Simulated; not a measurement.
## How many bands does the GW gap of SrZrS3 (Pnma) need?

Wanted: a G0W0 gap for SrZrS3 (Pnma) that is converged in bands and cutoff, or an estimate of the limit.

Program: an electronic-structure code. Level of theory: G0W0 on LDA, plane waves, PAW. Results are calculated unless marked as measured.

### Step 1. Starting point

It takes space group Pnma (No. 62, orthorhombic). Conventional cell: a = 7.103 Å, b = 9.758 Å, c = 6.731 Å, α = 90.00°, β = 90.00°, γ = 90.00°. Nearest to Sr lie 8 S at 2.96 to 3.38 Å. Zr has 6 S at 2.53 to 2.56 Å nearest. S has 2 Zr at 2.53 Å and 2 Sr at 2.96 to 2.97 Å nearest. Nearest to S lie 2 Zr at 2.54 to 2.56 Å and 3 Sr at 3.00 to 3.38 Å. Farther neighbours and most contacts between anions are not listed.

Geometry: measured lattice cell, ions relaxed with LDA; the structure entry is the Materials Project's. The runs that relaxed it are not among those shown. The default PAW set here is soft_2. Its files were made with PBE.

### Step 2. 228 empty bands, screening to 36 eV

G0W0 replaces the xc potential by the self-energy, built once from these orbitals. Only a window of levels is corrected, while the sums run over the empty bands that the input names.

File input.yaml:

```yaml
crystal:
  lattice:
    - [7.103, 0.0, 0.0]
    - [0.0, 9.758, 0.0]
    - [0.0, 0.0, 6.731]
  atoms:
    - { symbol: Sr, position: [0.0807734356, 0.25, 0.4749539902] }
    - { symbol: Sr, position: [0.4192265644, 0.75, 0.9749539902] }
    - { symbol: Sr, position: [0.5807734356, 0.25, 0.0250460098] }
    - { symbol: Sr, position: [0.9192265644, 0.75, 0.5250460098] }
    - { symbol: Zr, position: [0.0, 0.0, 0.0] }
    - { symbol: Zr, position: [0.5, 0.0, 0.5] }
    - { symbol: Zr, position: [0.5, 0.5, 0.5] }
    - { symbol: Zr, position: [0.0, 0.5, 0.0] }
    - { symbol: S, position: [0.5196191021, 0.75, 0.4027317495] }
    - { symbol: S, position: [0.9803808979, 0.25, 0.9027317495] }
    - { symbol: S, position: [0.0196191021, 0.75, 0.0972682505] }
    - { symbol: S, position: [0.4803808979, 0.25, 0.5972682505] }
    - { symbol: S, position: [0.3026785103, 0.0502321861, 0.1933251805] }
    - { symbol: S, position: [0.1973214897, 0.9497678139, 0.6933251805] }
    - { symbol: S, position: [0.8026785103, 0.4497678139, 0.3066748195] }
    - { symbol: S, position: [0.6973214897, 0.5502321861, 0.8066748195] }
    - { symbol: S, position: [0.3026785103, 0.4497678139, 0.1933251805] }
    - { symbol: S, position: [0.1973214897, 0.5502321861, 0.6933251805] }
    - { symbol: S, position: [0.8026785103, 0.0502321861, 0.3066748195] }
    - { symbol: S, position: [0.6973214897, 0.9497678139, 0.8066748195] }
kpoints:
  mp_grid: { grid: [2, 2, 2] }
hamiltonian:
  xc: lda
scf:
  occupations: { method: fixed }
gw:
  n_empty_bands: 228
  ecut_chi: 36
  qp_bands: [v2, c2]
  qp_kpoints: band_edges
  screening: { model: contour_deformation }
```

Run with:

```sh
$ dft run input.yaml --threads 32 --pin off --max-ram 129024MiB --backend cuda --events-out ev --progress --plain --runs-dir out --devices 1 --max-vram 157GiB  # rebuilt from the run's record
```

Numbers of over 12 decimals in the logs are rounded to 6 here.

What it wrote:

```text
GPUs: using 1 of 1 available (devices: 1).
Engine: dft, aarch64-unknown-linux-gnu
Pseudopotentials: kind: paw
Pseudopotential: Sr, paw, valence charge 10, recommended cutoff 420 eV (normal), Sr.paw
Pseudopotential: Zr, paw, valence charge 12, recommended cutoff 420 eV (normal), Zr.paw
Pseudopotential: S, paw, valence charge 6, recommended cutoff 420 eV (normal), S.paw
Functional definition: SPW92
  exchange = slater_x
  correlation = pw_c
device memory: the entry about to start is reckoned to put 11.9 GiB on a device that reports 182.5 GiB free (of which the cap on the GPU budget leaves the run 157.0 GiB)
GPU FFT provider: cuFFT
GPU libraries: cuBLAS 13.8.1, cuFFT 12.4.0, cuSOLVER 12.3.2
GPU matrix products: emulated (plane waves: as basis.precision tells), large ones in fixed point in workspaces of 1.00 GiB
Crystal: 20 atoms, lattice volume = 466.533 Å³
Basis set: ecut = 420 eV, 9129 PW (Γ)
Bands: 100, of which v1, the nominal top of the filled ones, is band 80 counted from 1 (79 counted from 0)
Symmetry: 8 space group operations
Space group: Pnma (ITA 62), of the structure as read, at distance tolerance 7.8e-5 Å
k-points: 8
Non-local potential: Sr, projectors of the file, l = 0: 3, l = 1: 2, l = 2: 2
Non-local potential: Zr, projectors of the file, l = 0: 3, l = 1: 2, l = 2: 2, l = 3: 2
Non-local potential: S, projectors of the file, l = 0: 2, l = 1: 2, l = 2: 2
PAW form: soft (Blöchl's): semilocal exchange-correlation on the pseudo side does not see the compensation charge
PAW frozen core: Sr, regenerated for the run's functional, and the local potential with it (the file was generated under x = pbe(κ = 0.804, μ = 0.219515), c = pbe(β = 0.066725))
PAW frozen core: Zr, regenerated for the run's functional, and the local potential with it (the file was generated under x = pbe(κ = 0.804, μ = 0.219515), c = pbe(β = 0.066725))
PAW frozen core: S, regenerated for the run's functional, and the local potential with it (the file was generated under x = pbe(κ = 0.804, μ = 0.219515), c = pbe(β = 0.066725))
PAW one-centre angular grid: Sr, 110 points (default); XC on 64 Gauss nodes
PAW one-centre angular grid: Zr, 590 points (default); XC on 64 Gauss nodes
PAW one-centre angular grid: S, 110 points (default); XC on 64 Gauss nodes
Initial density: superposition of atomic densities (neutral atoms: chi_scale 0, normalization atom), corrected by the library's trained network
Initial wavefunctions: pseudopotential atomic-orbital guess
GPU buffer pool allocated for 155520 grid points (all kernels)
GPU transforms: local potential and band sums: pruned to the plane-wave sphere, on 48×72×45
Functional: x = slater, c = lda
SCF iter   1: F=—  HF=-40558.786402 eV  |F-HF|=—  |Δ(HF+E_count)|=         —  Δρ=6.21e-3  dr2=2.18e-1  ethr=1.77e-3  ⟨swp⟩=5.0  Hψ=3173  notcnv=0  defer=117
preconditioner: auto → Resta (q_TF=auto, 2.283 Å⁻¹)  ε∞=4.6  [insulator: Δε(μ)=0.938 eV  Ē_g=9.890 eV  n_scr=98 (ndim 8)  ℏωp=18.8 eV  f_vac=0.002  ε∞_Penn≈4.6]
SCF iter   2: F=—  HF=-40558.744320 eV  |F-HF|=—  |Δ(HF+E_count)|=   4.21e-2  Δρ=2.87e-3  dr2=2.49e-2  ethr=1.36e-4  ⟨swp⟩=2.2  Hψ=1233  notcnv=0  defer=141
SCF iter   3: F=—  HF=-40558.739336 eV  |F-HF|=—  |Δ(HF+E_count)|=   4.98e-3  Δρ=1.24e-3  dr2=5.78e-3  ethr=1.56e-5  ⟨swp⟩=2.2  Hψ=808  notcnv=0  defer=140
SCF iter   4: F=—  HF=-40558.738243 eV  |F-HF|=—  |Δ(HF+E_count)|=   1.09e-3  Δρ=1.44e-4  dr2=9.48e-5  ethr=3.61e-6  ⟨swp⟩=2.2  Hψ=1225  notcnv=0  defer=138
SCF iter   5: F=—  HF=-40558.738256 eV  |F-HF|=—  |Δ(HF+E_count)|=   1.34e-5  Δρ=2.83e-5  dr2=4.14e-6  ethr=5.93e-8  ⟨swp⟩=2.2  Hψ=1313  notcnv=0  defer=101
SCF iter   6: F=—  HF=-40558.738258 eV  |F-HF|=—  |Δ(HF+E_count)|=   1.48e-6  Δρ=6.40e-6  dr2=2.81e-7  ethr=2.59e-9  ⟨swp⟩=2.5  Hψ=1233  notcnv=0  defer=101
SCF iter   7: F=-40558.738258 eV  HF=-40558.738258 eV  |F-HF|=2.13e-8  |Δ(HF+E_count)|=   7.91e-8  Δρ=1.99e-6  dr2=3.63e-8  ethr=6.25e-11  ⟨swp⟩=16.0  Hψ=4075  notcnv=0
SCF 1 converged in 7 iterations: F = -40558.738258 eV  dr2 = 3.63e-8
  greatest PAW one-centre occupation: 0.997 electrons in one spin orbital (limit 2), on the Zr atom at site 5 (counted from 0), in its partial waves of l = 0
device memory: the entry about to start is reckoned to put 14.4 GiB (of the 15.0 GiB reckoned in all, the device holds 0.6 GiB already) on a device that reports 181.9 GiB free (of which the cap on the GPU budget leaves the run 156.4 GiB)
NSCF: frozen V_eff on 8 k-points
the band table was solved once the SCF had ended and its energy, with any forces and stress, was formed, with the checks that follow a solve (3194 applications of the Hamiltonian). They found nothing against the state; the energy, forces and stress were not computed again (output.eigenvalues in the input reference)
device memory: the entry about to start is reckoned to put 13.5 GiB on a device that reports 182.5 GiB free (of which the cap on the GPU budget leaves the run 157.0 GiB)
NSCF: frozen V_eff on 8 k-points
G₀W₀ screening: q 1/8
[... further progress lines ...]
SCF converged after 7 iterations
Free energy (F): -40558.738258 eV
Harris-Foulkes:  -40558.738258 eV  (|F-HF|=2.13e-8)
Internal energy: -40558.738258 eV  (E = F + TS)
E sigma→0 (E₀):  -40558.738258 eV
Fermi energy:    6.990864 eV
--- Per-component energies (eV) ---
  E_band       = -980.310759
  E_kinetic    = 3607.242528
  E_local      = -7416.336793  (includes V_loc(G=0)·N_el)
  E_nonlocal   = 1501.823741
  E_hartree    = 2185.016142
  E_xc         = -2492.023401
  E_vxc        = -2473.631270  (∫ρ·V_xc dr)
  E_paw        = -28607.601624  (= ΣΔE_a)
  E_vpaw       = -569.444718  (= ΣTr[D̂ρ^β])
  E_aug_tail   = 0.000101  (compensation charges beyond the density's cutoff)
  E_ewald      = -9341.355466
  E_core_change = 4.496516  (= ΣΔE_core)
  E_smearing   = -0.000000  (= −TS)
  E_closure    = 0.000000  (closes the sum)
  Σ components = -40558.738258   (vs F -40558.738258, Δ=0.00e0)
--- Band table (eV; the first three rows and the last of 8) ---
[... rows of the band table ...]
--- G₀W₀: contour deformation, 6 samples at zero and on the imaginary axis and 1 off it, 8 q-points, 228 empty bands' worth ---
  eigenvalues of the whole cell's RPA ε∞ on this k-mesh (on a slab, of 1 + 4πα/V) = 12.3404, 12.9764, 15.2224; static W/v taken at q = 0 is 0.072877
  gw.qp_kpoints: band_edges: 8 of 8 stored k-points solved, in 1 pass; an edge of the gap read off the rows below is read off those points alone
    ik  band        ε_KS         Σx   Σc(E_QP)       V_xc       Z   E_QP_lin       E_QP  E_QP is
     0    79      6.9554   -18.1854     2.6543   -15.8176  0.7373     7.2396     7.2418  root
     0    80      6.9909   -18.1316     2.5636   -15.8694  0.7399     7.2900     7.2923  root
     0    81      8.0409    -9.7241    -4.0170   -14.9731  0.7492     9.3040     9.2730  root
     0    82      8.0819   -10.0630    -3.9104   -15.1693  0.7458     9.3099     9.2778  root
     1    79      6.5714   -17.5635     2.7324   -15.0329  0.7267     6.7721     6.7733  root
     1    80      6.5714   -17.5635     2.7324   -15.0329  0.7267     6.7721     6.7733  root
     1    81      9.0792    -9.4830    -4.4009   -15.0816  0.7359    10.3187    10.2769  root
     1    82      9.0792    -9.4830    -4.4009   -15.0816  0.7359    10.3187    10.2769  root
     2    79      6.7397   -17.8785     2.6412   -15.5067  0.7332     7.0070     7.0091  root
     2    80      6.7397   -17.8785     2.6412   -15.5067  0.7332     7.0070     7.0091  root
     2    81      8.2106    -9.7112    -4.2737   -15.2225  0.7422     9.4848     9.4482  root
     2    82      8.2106    -9.7112    -4.2737   -15.2225  0.7422     9.4848     9.4482  root
     3    79      6.6740   -17.5012     2.6675   -15.0569  0.7292     6.8957     6.8971  root
     3    80      6.6740   -17.5012     2.6675   -15.0569  0.7292     6.8957     6.8971  root
     3    81      9.1602    -9.5294    -4.4059   -15.1304  0.7346    10.3988    10.3552  root
     3    82      9.1602    -9.5294    -4.4059   -15.1304  0.7346    10.3988    10.3552  root
     4    79      6.6496   -17.6530     2.7473   -15.1231  0.7276     6.8656     6.8670  root
     4    80      6.6496   -17.6530     2.7473   -15.1231  0.7276     6.8656     6.8670  root
     4    81      9.0104   -10.5237    -4.0155   -15.7377  0.7341    10.2488    10.2089  root
     4    82      9.0104   -10.5237    -4.0155   -15.7377  0.7341    10.2488    10.2089  root
     5    79      6.6878   -17.9623     2.6715   -15.5503  0.7352     6.9454     6.9472  root
     5    80      6.6878   -17.9623     2.6715   -15.5503  0.7352     6.9454     6.9472  root
     5    81      8.0874    -9.8918    -4.0415   -15.1746  0.7474     9.3605     9.3287  root
     5    82      8.0874    -9.8918    -4.0415   -15.1746  0.7474     9.3605     9.3287  root
     6    79      6.5938   -17.5528     2.7408   -15.0285  0.7270     6.8088     6.8102  root
     6    80      6.5938   -17.5528     2.7408   -15.0285  0.7270     6.8088     6.8102  root
     6    81      9.2458    -9.8106    -4.4191   -15.4519  0.7348    10.5144    10.4680  root
     6    82      9.2458    -9.8106    -4.4191   -15.4519  0.7348    10.5144    10.4680  root
     7    79      6.4745   -17.4479     2.7553   -14.9030  0.7244     6.6835     6.6849  root
     7    80      6.4745   -17.4479     2.7553   -14.9030  0.7244     6.6835     6.6849  root
     7    81      8.9922   -10.5297    -4.0462   -15.7773  0.7322    10.2302    10.1936  root
     7    82      8.9922   -10.5297    -4.0462   -15.7773  0.7322    10.2302    10.1936  root
```

Run time: 4.7 s. Hardware: 1 × NVIDIA GB200 with 32 threads of Arm Neoverse V2, shared host; peak memory 1.9 GiB; 15 s of CPU time.

In the SCF lines HF is the Harris–Foulkes energy and dr2 the Hartree energy of the density residual, in eV; the loop may stop once dr2 is under the threshold and the program's other checks hold. Hψ counts applications of the Hamiltonian.

Numbers from this step:

| Property | Result |
| --- | --- |
| bands summed | 308 |
| RPA ε∞ on this mesh (eigenvalues) | 12.34, 12.98, 15.22 |
| plane waves in the screening matrix | 225 |
| q-points in the mesh | 8 |
| G0W0 gap on the mesh | 1.981 eV |
| k of the valence top | 0, 0, 0 |
| k of the conduction bottom | 0, 0, 0 |
| starting gap on the mesh | 1.050 eV |
| Z at the valence top | 0.7399 |
| Z at the conduction bottom | 0.7492 |
| least direct G0W0 gap on the computed points | 1.981 eV |

The gap on the mesh goes from 1.05 eV to 1.98 eV, a correction of +0.93 eV. Between the two edge states, bare exchange in place of the xc potential would open the gap by 7.51 eV, and correlation takes back 6.58 eV.

### Step 3. 647 empty bands, screening to 72 eV

Bands and screening cutoff are moved together, since each hides the error of the other.

Changes to input.yaml since step 2:

```diff
@@ -33,4 +33,4 @@
 gw:
-  n_empty_bands: 228
-  ecut_chi: 36
+  n_empty_bands: 647
+  ecut_chi: 72
   qp_bands: [v2, c2]
```

What it wrote:

```text
GPUs: using 1 of 1 available (devices: 1).
[...]
GPU FFT provider: cuFFT
GPU libraries: cuBLAS 13.8.1, cuFFT 12.4.0, cuSOLVER 12.3.2
[...]
Crystal: 20 atoms, lattice volume = 466.533 Å³
Basis set: ecut = 420 eV, 9129 PW (Γ)
Bands: 100, of which v1, the nominal top of the filled ones, is band 80 counted from 1 (79 counted from 0)
Symmetry: 8 space group operations
[...]
k-points: 8
[...]
GPU buffer pool allocated for 155520 grid points (all kernels)
[...]
SCF iter   1: F=—  HF=-40558.786402 eV  |F-HF|=—  |Δ(HF+E_count)|=         —  Δρ=6.21e-3  dr2=2.18e-1  ethr=1.77e-3  ⟨swp⟩=5.0  Hψ=3173  notcnv=0  defer=117
[...]
SCF iter   7: F=-40558.738258 eV  HF=-40558.738258 eV  |F-HF|=2.13e-8  |Δ(HF+E_count)|=   7.91e-8  Δρ=1.99e-6  dr2=3.63e-8  ethr=6.25e-11  ⟨swp⟩=16.0  Hψ=4075  notcnv=0
SCF 1 converged in 7 iterations: F = -40558.738258 eV  dr2 = 3.63e-8
[...]
NSCF: frozen V_eff on 8 k-points
[...]
G₀W₀ screening: q 1/8
[... further progress lines ...]
SCF converged after 7 iterations
Free energy (F): -40558.738258 eV
[...]
Internal energy: -40558.738258 eV  (E = F + TS)
E sigma→0 (E₀):  -40558.738258 eV
Fermi energy:    6.990864 eV
[...]
--- Band table (eV; the first three rows and the last of 8) ---
[... rows of the band table ...]
[...]
bands read: the sum over 727 bands ends inside a degenerate multiplet in 7 slots, whose members it reads at an even weight; the widest, k=6: bands 725 to 728 (counted from 1) at 3/4 each
[...]
0    79      6.9554   -18.1854     2.2666   -15.8176  0.7272     6.8539     6.8542  root
     0    80      6.9909   -18.1316     2.1740   -15.8694  0.7297     6.9024     6.9027  root
     0    81      8.0409    -9.7241    -4.4555   -14.9731  0.7417     8.8600     8.8344  root
     0    82      8.0819   -10.0630    -4.3449   -15.1693  0.7382     8.8664     8.8433  root
     1    79      6.5714   -17.5635     2.3892   -15.0329  0.7167     6.4294     6.4301  root
     1    80      6.5714   -17.5635     2.3892   -15.0329  0.7167     6.4294     6.4301  root
     1    81      9.0792    -9.4830    -4.8249   -15.0816  0.7283     9.8813     9.8530  root
     1    82      9.0792    -9.4830    -4.8249   -15.0816  0.7283     9.8813     9.8530  root
[...]
7    79      6.4745   -17.4479     2.4146   -14.9030  0.7142     6.3436     6.3442  root
     7    80      6.4745   -17.4479     2.4146   -14.9030  0.7142     6.3436     6.3442  root
     7    81      8.9922   -10.5297    -4.4918   -15.7773  0.7241     9.7719     9.7480  root
     7    82      8.9922   -10.5297    -4.4918   -15.7773  0.7241     9.7719     9.7480  root
```

The job ended after 9.5 s (1 × NVIDIA GB200 with 32 threads; peak memory 3.2 GiB; 34 s of CPU time).

Numbers from this step:

```yaml
bands_summed: 727
rpa_eps_infinity_on_this_mesh_eigenvalues: 12.22, 12.87, 15.10
plane_waves_in_the_screening_matrix: 649
q_points_in_the_mesh: 8
g0w0_gap_on_the_mesh: 1.932 eV
k_of_the_valence_top: 0, 0, 0
k_of_the_conduction_bottom: 0, 0, 0
starting_gap_on_the_mesh: 1.050 eV
z_at_the_valence_top: 0.7297
z_at_the_conduction_bottom: 0.7417
least_direct_g0w0_gap_on_the_computed_points: 1.932 eV
```

Against the run with 2×2×2 mesh, 228 empty bands, screening to 36 eV, the gap moves by −0.05 eV.

### Step 4. 1392 empty bands, screening to 120 eV

Changes to input.yaml since step 3:

```diff
@@ -33,4 +33,4 @@
 gw:
-  n_empty_bands: 647
-  ecut_chi: 72
+  n_empty_bands: 1392
+  ecut_chi: 120.0
   qp_bands: [v2, c2]
```

What it wrote:

```text
GPUs: using 1 of 1 available (devices: 1).
[...]
GPU FFT provider: cuFFT
GPU libraries: cuBLAS 13.8.1, cuFFT 12.4.0, cuSOLVER 12.3.2
[...]
Crystal: 20 atoms, lattice volume = 466.533 Å³
Basis set: ecut = 420 eV, 9129 PW (Γ)
Bands: 100, of which v1, the nominal top of the filled ones, is band 80 counted from 1 (79 counted from 0)
Symmetry: 8 space group operations
[...]
k-points: 8
[...]
1    82      9.0792    -9.4830    -5.0029   -15.0816  0.7252     9.6895     9.6749  root
[...]
7    79      6.4745   -17.4479     2.1906   -14.9030  0.7106     6.1155     6.1202  root
     7    80      6.4745   -17.4479     2.1906   -14.9030  0.7106     6.1155     6.1202  root
     7    81      8.9922   -10.5297    -4.6900   -15.7773  0.7205     9.5604     9.5498  root
     7    82      8.9922   -10.5297    -4.6900   -15.7773  0.7205     9.5604     9.5498  root
[key lines of the parts left out:]
SCF converged after 7 iterations
Free energy (F): -40558.738258 eV
Fermi energy:    6.990864 eV
```

Elapsed: 25 s, on 1 × NVIDIA GB200 with 32 threads; peak memory 5.9 GiB; 91 s of CPU time.

This step gave:

```yaml
bands_summed: 1472
rpa_eps_infinity_on_this_mesh_eigenvalues: 12.21, 12.86, 15.08
plane_waves_in_the_screening_matrix: 1401
g0w0_gap_on_the_mesh: 2.021 eV
k_of_the_valence_top: 0, 0, 0
k_of_the_conduction_bottom: 0, 0, 0
starting_gap_on_the_mesh: 1.050 eV
least_direct_g0w0_gap_on_the_computed_points: 2.021 eV
```

Against the run with 2×2×2 mesh, 647 empty bands, screening to 72 eV, the gap moves by +0.09 eV.

(Part 1 of 2 ends here.)

[Paths, hosts, dates, memory and timing lines, banners, echoed tables and standing remarks are left out of the program output.]

[Logs are printed without paths, hosts, clocks, repeated set-up lines and the standing remarks that a program may print on its own settings, such as how far it seeks lower states.]

[Runs of the session that timed out or met a known fault of the program may be left out.]

[Cells called generated may have been cut or substituted from an entry of the Crystallography Open Database or the Materials Project.]

[Hosts, paths, dates, database ids (printed as entryN), source tags and the programs' standing remarks are cut or masked in the printed files.]
